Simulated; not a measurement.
# The vacancy V_Rb in Rb2PtF6 (P-3m1) at charge −1, part 2 of 2

Aim: the structure, spin and electronic states of V_Rb in Rb2PtF6 (P-3m1) with charge −1. The model is a cell of 54 host atoms with 1 Rb taken out.

Plane-wave PAW DFT, PBEsol; relaxation and single points of a defect supercell at fixed charge in a uniform background.

So far: The structure; Relaxation, PBEsol.

### Step 3. Single point

Level of this step: plane-wave PAW DFT, PBEsol; single point of a charged defect supercell on the structure relaxed with PBEsol.

This run also reports how far each state near the gap is spread.

Input file qm1.point/input.yaml:

```yaml
crystal:
  checkpoint: "../qm1.relax.run"
  host: checkpoint
total_charge: -1
basis:
  ecutwfc: 420
  xc_grid: 2
hamiltonian:
  xc: pbesol
kpoints:
  mp_grid: { grid: [1, 1, 1], shift: [0.25, 0.25, 0.25] }
scf:
  occupations: { method: fermi_dirac, width: 0.01 }
  max_iter: 60
output:
  forces: true
  eigenvalues: true
  charged_corrections:
    epsilon: [2.49, 2.49, 2.36]
    static_epsilon: [6.36, 6.36, 7.24]
    defect_position: [0.333333, 0.333333, 0.355488]
  eigenstates: { localisation: true }
  populations: true
  band_densities: [{ bands: [v1, v1] }, { bands: [c1, c1] }]
  write_density: true
  write_potential: true
  volumetric_format: npy
  elf: true
checkpoint:
  read: "../qm1.relax.run"
  write: "../qm1.point.run"
  compress: false
  write_wavefunctions: false
  write_every: 100000
```

Started as:

```console
$ dft run input.yaml --threads 4 --pin off --max-ram 6594MiB --backend cpu --events-out ev --progress --plain --runs-dir out
```

Numbers of over 12 decimals in the logs are rounded to 6 here.

The log of the run:

```text
[...]
crystal.checkpoint: the structure is that of <dir>, a `relax` run, at its step 5: its result, under pbesol at a charge of -1 e; 53 atoms read, 0 with a starting moment; crystal.structure_sha256 for this input is
[...]
Crystal: 53 atoms, lattice volume = 884.083 Å³
Basis set: ecut = 420 eV, 17277 PW (Γ), exchange–correlation on 144×144×144 points (8 copies of the dense FFT grid, shifted against one another)
Bands: 283, of which v1, the nominal top of the filled ones, is band 230 counted from 1 (229 counted from 0)
Symmetry: 1 space group operations
[...]
k-points: 1
[...]
SCF iter   3: F=-138513.103302 eV  HF=-138513.103302 eV  |F-HF|=7.45e-9  |Δ(HF+E_count)|=   2.44e-8  Δρ=1.53e-6  dr2=2.40e-8  ethr=1.07e-11  ⟨swp⟩=7.0  Hψ=1746  notcnv=0
SCF 1 converged in 3 iterations: F = -138513.103302 eV  dr2 = 2.40e-8
[...]
WARN: The input density's exchange-correlation potential varies sharply where the density is thin. Do not read a vacuum level from v_tot or v_xc, or from such a field of the output density. [...]
SCF converged after 3 iterations
Free energy (F): -138513.103302 eV
[...]
Internal energy: -138513.103302 eV  (E = F + TS)
E sigma→0 (E₀):  -138513.103302 eV
Fermi energy:    5.193472 eV
[...]
--- Forces (eV/Å), atoms counted from 1 ---
  atom   1  Rb     0.00014164     0.00011162     0.00530784
  atom   2  Rb     0.00018193    -0.00018324     0.00504111
  [... 6 atoms left out ...]
  atom   9  F      0.00118083     0.00437158     0.00610892
  [... 1 atom left out ...]
  atom  11  F     -0.00344016    -0.00478389     0.00586454
  atom  12  F      0.00443613    -0.00130759     0.00471712
  atom  13  F     -0.00373165    -0.00122847     0.00492095
  [... 1 atom left out ...]
  atom  15  F     -0.00173852     0.00440781     0.00490538
  atom  16  F      0.00258946    -0.00267723     0.00673706
  [... 2 atoms left out ...]
  atom  19  F     -0.00063733     0.00142120    -0.00757646
  [... 1 atom left out ...]
  atom  21  F      0.00005087    -0.00085443    -0.00834847
  [... 3 atoms left out ...]
  atom  25  F      0.00088944    -0.00110562    -0.00673921
  [... 26 atoms left out ...]
  atom  52  F     -0.00565433    -0.00396868    -0.00262256
  [... 1 atom left out ...]
  max |Σ_I F_I| component: 3.00e-5 eV/Å
[...]
F Makov-Payne    = n/a  (the rows are of the electrons' constant alone; dft place-levels tells what screens the charge)
[...]
--- Band table (eV) ---
[...]
--- Löwdin populations: 53 sites ---
  site symbol       q [e]
     0     Rb      8.1745
     1     Rb      8.1745
  [... 6 atoms left out ...]
     8      F      7.5221
  [... 1 atom left out ...]
    10      F      7.5227
    11      F      7.5221
    12      F      7.5221
  [... 1 atom left out ...]
    14      F      7.5221
    15      F      7.5226
  [... 2 atoms left out ...]
    18      F      7.5144
  [... 1 atom left out ...]
    20      F      7.5143
  [... 3 atoms left out ...]
    24      F      7.5146
  [... 26 atoms left out ...]
    51      F      7.5213
  [... 1 atom left out ...]
  spilling = 0.004304 (of n_electrons = 460.000000)
--- Band densities, each state counted as filled ---
  window                                       electrons  max residual (eV)  cut levels
  bands: [v1, v1]                               2.000000             1.0e-9           0
  bands: [c1, c1]                               2.000000             5.6e-6           0
```

The job ended after 15 s (4 threads of Arm Neoverse V2, shared host; peak memory 1.5 GiB).

States next to the filling edge at the first k-point, on the run's own zero (eigenstates.tsv). The participation number counts the atoms that a state is spread over, of 53; bands count from 0.

```csv
spin,band,energy (eV),occupation,participation,largest share on,share
both,224,3.785,2.00,13.0,Pt33,0.16
both,225,3.793,2.00,11.5,Pt33,0.20
both,226,3.823,2.00,11.2,Pt35,0.20
both,227,3.826,2.00,12.1,Pt33,0.22
both,228,3.837,2.00,10.7,Pt34,0.19
both,229,3.848,2.00,11.4,Pt33,0.19
both,230,6.535,0.00,8.6,Pt6,0.25
both,231,6.564,0.00,8.2,Pt8,0.22
both,232,6.618,0.00,9.3,Pt33,0.21
both,233,6.635,0.00,9.1,Pt34,0.20
both,234,6.656,0.00,9.7,Pt6,0.18
```

Under PBEsol at one point at (¼, ¼, ¼), the highest filled state is spread over 11 of 53 atoms, and the lowest empty one, 2.69 eV above it, is spread over 9 of 53 atoms.

Valence electrons by atom (Löwdin), nearest atoms first, with the excess over far atoms of the same element, which can also hold differences between inequivalent host sites (the log counts sites from 0):

```csv
atom,distance from the centre (Å),electrons,excess
F25,3.05,7.515,-0.011
F21,3.06,7.514,-0.011
F19,3.06,7.514,-0.011
F13,3.09,7.522,-0.004
F11,3.09,7.523,-0.003
F16,3.09,7.523,-0.003
F15,3.10,7.522,-0.004
F9,3.11,7.522,-0.004
```

Smooth density of the highest filled band in the ac plane at fractional y = 0.333, through the centre, with atoms of Rb and Pt and F within 0.45 Å of it.

Ten even steps from '_' (0.00 Å⁻³) to '@' (0.19 Å⁻³), each cell a mean:
```
__________________________________________________________
__________________________________________________________
__________________________________________________________
__________________________________________________________
__________________________________________________________
__________________________________________________________
__________________________________________________________
__________________________________________________________
______________________________::..________________________
____________________________::..______......______________
______________________________________--****..____________
__________________________________::==++####::____________
__________________________________==@@++::..______________
__________________________________..----..______..________
______________________________________________..::________
______________________________________________....________
__________________________________________________________
__________________________________________________________
__________________________________________________________
__________________________________________________________
__________________________________________________________
__________________________________________________________
__________________________________________________________
__________________________________________________________
```
Columns run along a (10.3 Å), rows up along c (9.6 Å). Atoms in or near the plane, at fractional coordinates: Rb at (0.02, 0.16), Pt at (0.67, 0.00), F at (0.83, 0.39), F at (0.51, 0.10), Rb at (0.33, 0.86), Rb at (0.01, 0.63), Pt at (0.67, 0.50), F at (0.83, 0.89), F at (0.52, 0.62).

Smooth density of the lowest empty band in the ac plane at fractional y = 0.333, through the centre, with atoms of Rb and Pt and F within 0.45 Å of it.

Ten even steps from '0' (0.00 Å⁻³) to '9' (0.11 Å⁻³), each cell a mean:
```
00000000000000000039991000000
00000000000000000011330220000
00000000000000000000000431000
00000000000000000000000001000
00000000000000000000000000000
00000000000000000000000000000
00000000000000000000000000000
00000000000000000000000000000
00000000000000000000000000000
00000000000000000000000000000
00000000000000000000000000000
00000000000000000000000000000
00000000000000000000000000000
00000000000000000000000000000
00000000000000000000000000000
00000000000000000000000000000
00000000000000000000000000000
00000000000000000000000000000
00000000000000000000000000000
00000000000000000000000000000
00000000000001310000000000000
00000000000001273000000000000
00000000000000020272310000000
00000000000000000499820000000
```
Columns run along a (10.3 Å), rows up along c (9.6 Å). Atoms in or near the plane, at fractional coordinates: Rb at (0.02, 0.16), Pt at (0.67, 0.00), F at (0.83, 0.39), F at (0.51, 0.10), Rb at (0.33, 0.86), Rb at (0.01, 0.63), Pt at (0.67, 0.50), F at (0.83, 0.89), F at (0.52, 0.62).

Electrostatic potential energy in the ac plane at fractional y = 0.333, through the centre, with atoms of Rb and Pt and F within 0.45 Å of it. With pseudopotentials it is smooth inside the atoms' cores, unlike the true potential.

Ten even steps from '0' (-81 eV) to '9' (11 eV), each cell a mean:
```
99999999988999998620037889999
99999998644789999853467556999
99999997200379999988897445899
99999997100279999999999657999
99999998522589999999999999999
99999999877899999999999999999
67899999999999999999999999987
02689999999999778999999999861
00489999999998545899999999840
01689999999998545876789999861
67899999999999878732258999987
99999999999999998510037999999
99999999999999999620137889999
99999999999999999864577556999
99999999999999999998897445899
99999999999999999999999657999
99999999999999999999999999999
88899999999999999999999999998
23689999999999999999999999985
00389999999999889999999999861
00389999999997557999999999861
23689999999997445887789999985
88899999999999667742358999998
99999999999999998510037999999
```
Columns run along a (10.3 Å; values clipped at the 3rd and 97th percentile), rows up along c (9.6 Å). Atoms in or near the plane, at fractional coordinates: Rb at (0.02, 0.16), Pt at (0.67, 0.00), F at (0.83, 0.39), F at (0.51, 0.10), Rb at (0.33, 0.86), Rb at (0.01, 0.63), Pt at (0.67, 0.50), F at (0.83, 0.89), F at (0.52, 0.62).

### Step 4. A variation

The same structure is run with another model, to see what that does to the forces and levels; the change is named below.

Input file qm1.try1/input.yaml:

```yaml
crystal:
  lattice:
    - [8.92193332, 5.15108055, 0.0]
    - [-8.92193327, 5.15108064, 0.0]
    - [0.0, 0.0, 9.61846261]
  atoms:
    - { symbol: Rb, position: [-0.00095621, 0.66658353, 0.35416176] }
    - { symbol: Rb, position: [0.66565806, -0.00011222, 0.35419775] }
[... 6 atom lines left out ...]
    - { symbol: F, position: [-0.0124392, 0.14947684, 0.39272369] }
[... 1 atom line left out ...]
    - { symbol: F, position: [0.67750441, 0.49448934, 0.3926897] }
    - { symbol: F, position: [0.17121925, 0.51709212, 0.39241873] }
    - { symbol: F, position: [0.51619101, 0.17235054, 0.39254314] }
[... 1 atom line left out ...]
    - { symbol: F, position: [0.1485265, -0.01178223, 0.3928721] }
    - { symbol: F, position: [0.49333115, 0.67788719, 0.39249983] }
[... 2 atom lines left out ...]
    - { symbol: F, position: [0.33228551, 0.5121512, 0.10379875] }
[... 1 atom line left out ...]
    - { symbol: F, position: [0.15310522, 0.15388061, 0.10440978] }
[... 3 atom lines left out ...]
    - { symbol: F, position: [0.51176093, 0.3334982, 0.10384957] }
[... 20 atom lines left out ...]
    - { symbol: F, position: [0.33218339, 0.51826622, 0.61658428] }
[... 1 atom line left out ...]
    - { symbol: F, position: [0.14710769, 0.14794282, 0.61701749] }
[... 3 atom lines left out ...]
    - { symbol: F, position: [0.51749406, 0.33347307, 0.61668966] }
    - { symbol: F, position: [0.83331127, -0.00607739, 0.61105748] }
  host:
    repeats: [1, 1, 2]
    atoms:
      - { symbol: Rb, position: [0.0, 0.66666667, 0.71512482] }
      - { symbol: Rb, position: [0.33333333, 0.33333333, 0.71512482] }
      # ... 25 more atoms of the perfect host
total_charge: -1
basis:
  ecutwfc: 420
  xc_grid: 2
hamiltonian:
  xc: pbesol
  pseudopotentials: { kind: nc }
kpoints:
  mp_grid: { grid: [1, 1, 1], shift: [0.25, 0.25, 0.25] }
scf:
  occupations: { method: fixed }
  max_iter: 60
output:
  forces: true
  eigenvalues: true
  charged_corrections:
    epsilon: [2.49, 2.49, 2.36]
    static_epsilon: [6.36, 6.36, 7.24]
    defect_position: [0.333333, 0.333333, 0.355488]
```

The log of the run:

```text
[...]
Warning: basis.ecutwfc = 420 eV is below the records' recommended 1142.878222 eV, and the density's cutoff is lower with it unless basis.ecutrho_ratio is high enough to keep the records' density cutoff: compare with a run at a higher cutoff
[...]
Crystal: 53 atoms, lattice volume = 884.083 Å³
Basis set: ecut = 420 eV, 17277 PW (Γ), exchange–correlation on 144×144×144 points (8 copies of the dense FFT grid, shifted against one another)
Bands: 283, of which v1, the nominal top of the filled ones, is band 230 counted from 1 (229 counted from 0)
Symmetry: 1 space group operations
[...]
k-points: 1
[...]
SCF iter   1: F=—  HF=-53076.137321 eV  |F-HF|=—  |Δ(HF+E_count)|=         —  Δρ=3.07e-1  dr2=4.57e2  ethr=3.10e-3  ⟨swp⟩=6.0  Hψ=1029  notcnv=0  defer=47
[...]
SCF iter   3: F=—  HF=-52939.025716 eV  |F-HF|=—  |Δ(HF+E_count)|=    7.88e0  Δρ=4.43e-2  dr2=7.15e0  ethr=3.10e-3  ⟨swp⟩=3.0  Hψ=431  notcnv=0  defer=32
automatic band count: iteration 3 solves 266 bands in place of 283: the levels show a gap, and the empty bands left out lie too high to hold charge; the band table lists the bands solved (type scf.n_extra_bands for more)
SCF iter   4: F=—  HF=-52936.783523 eV  |F-HF|=—  |Δ(HF+E_count)|=    2.24e0  Δρ=8.99e-3  dr2=9.33e-1  ethr=1.55e-3  ⟨swp⟩=2.0  Hψ=470  notcnv=0  defer=32
[...]
SCF iter  13: F=-52936.476989 eV  HF=-52936.476989 eV  |F-HF|=1.37e-8  |Δ(HF+E_count)|=   3.30e-8  Δρ=2.33e-6  dr2=4.23e-8  ethr=2.17e-11  ⟨swp⟩=16.0  Hψ=1829  notcnv=0
SCF 1 converged in 13 iterations: F = -52936.476989 eV  dr2 = 4.23e-8
SCF converged after 13 iterations
Free energy (F): -52936.476989 eV
[...]
Internal energy: -52936.476989 eV  (E = F + TS)
E sigma→0 (E₀):  -52936.476989 eV
Fermi energy:    4.232859 eV
[...]
--- Forces (eV/Å), atoms counted from 1 ---
  atom   1  Rb     0.00019855    -0.00317942     0.03866522
  atom   2  Rb    -0.00008669    -0.00341669     0.03810922
  [... 6 atoms left out ...]
  atom   9  F     -0.43096055     0.36294721    -0.33385725
  [... 1 atom left out ...]
  atom  11  F     -0.51302676     0.23358763    -0.33580646
  atom  12  F      0.08734230    -0.56011115    -0.32390331
  atom  13  F     -0.08732855    -0.55838577    -0.32371952
  [... 1 atom left out ...]
  atom  15  F      0.43067312     0.36289690    -0.33582990
  atom  16  F      0.51333173     0.23596621    -0.33307567
  [... 2 atoms left out ...]
  atom  19  F      0.47814449    -0.30218642     0.44481365
  [... 1 atom left out ...]
  atom  21  F      0.00062577     0.57393312     0.45081682
  [... 3 atoms left out ...]
  atom  25  F     -0.47947717    -0.30508020     0.44608443
  [... 26 atoms left out ...]
  atom  52  F     -0.48118142    -0.29982179     0.28250459
  [... 1 atom left out ...]
  max |Σ_I F_I| component: 2.19e-4 eV/Å
[...]
--- Band table (eV) ---
[...]
```

The job ended after 17 s (4 threads; peak memory 1.4 GiB).

The change under test: hamiltonian.pseudopotentials = {"kind": "nc"}. Keys that steer the run, such as step limits, occupations and the start, can differ too, as the input shows.

With another functional, other potentials or another cell content the total energies don't compare. The largest force component is 0.592 eV/Å, against 0.010 at the end of the first run.

From the caveats of place-levels on the PBEsol run of this state at one point at (¼, ¼, ¼), each cut to its opening words:

- charge −1: how wide its charge is, is not read beside other atoms or cores, and a band state would take no correction
- charge −1: its displacements don't fall off away from the defect: farther atoms stand 0.05 Å off the host's places

### Step 5. Summary of results

```yaml
charge: −1
total_moment: none, the run has no spin polarisation
energy_gained_in_the_first_finished_relaxation_of_this_state_as_set_up: 0.95 eV, from the randomly displaced start
largest_displacement_from_the_ideal_sites: 0.23 Å
atoms_nearest_to_the_centre: F 3.05, F 3.06, F 3.06, F 3.09, F 3.09, F 3.09, F 3.10, F 3.11, F 3.11, F 3.13, F 3.14, F 3.15 Å
correction_by_place_levels_image_charge_and_alignment_pbesol: 0.66 eV
highest_filled_state_at_the_first_k_point: spread over 11 of 53 atoms
lowest_empty_state_at_the_first_k_point: 2.69 eV above it, spread over 9 of 53 atoms
```

At charge −1 the cell relaxes by 0.95 eV from its start (a figure that depends in part on that start) in its first finished relaxation; after the last one (PBEsol) atoms stand up to 0.23 Å from the ideal sites; at the first k-point the highest filled state is spread over 11 of 53 atoms and the lowest empty one lies 2.69 eV above it. place-levels (PBEsol) holds charge −1 at 0 μB, and puts (0/−1) at 0.20 eV above the valence top, with a gap of 2.67 eV. The energy fell by 0.952 eV from the randomly displaced start; against the sites as typed, Rb4 ends farthest off, by 0.23 Å, once the mean shift is taken out. Limits: one k-point off the zone centre stands for the whole zone; PBEsol makes the gap too small and tends to spread out bound carriers; spin–orbit coupling, which can matter with heavy atoms, is left out.

[Logs are printed without paths, hosts, clocks, repeated set-up lines and the standing remarks that a program may print on its own settings, such as how far it seeks lower states.]

[Hosts, paths, dates, database ids (printed as entryN), source tags and the programs' standing remarks are cut or masked in the printed files.]

[A defect's name tells the site on which it was built; relaxed atoms can leave that site.]

[For some hosts the program warned that the k-mesh of the response run may be too coarse for force constants and the static dielectric constant; such warnings are not shown here.]
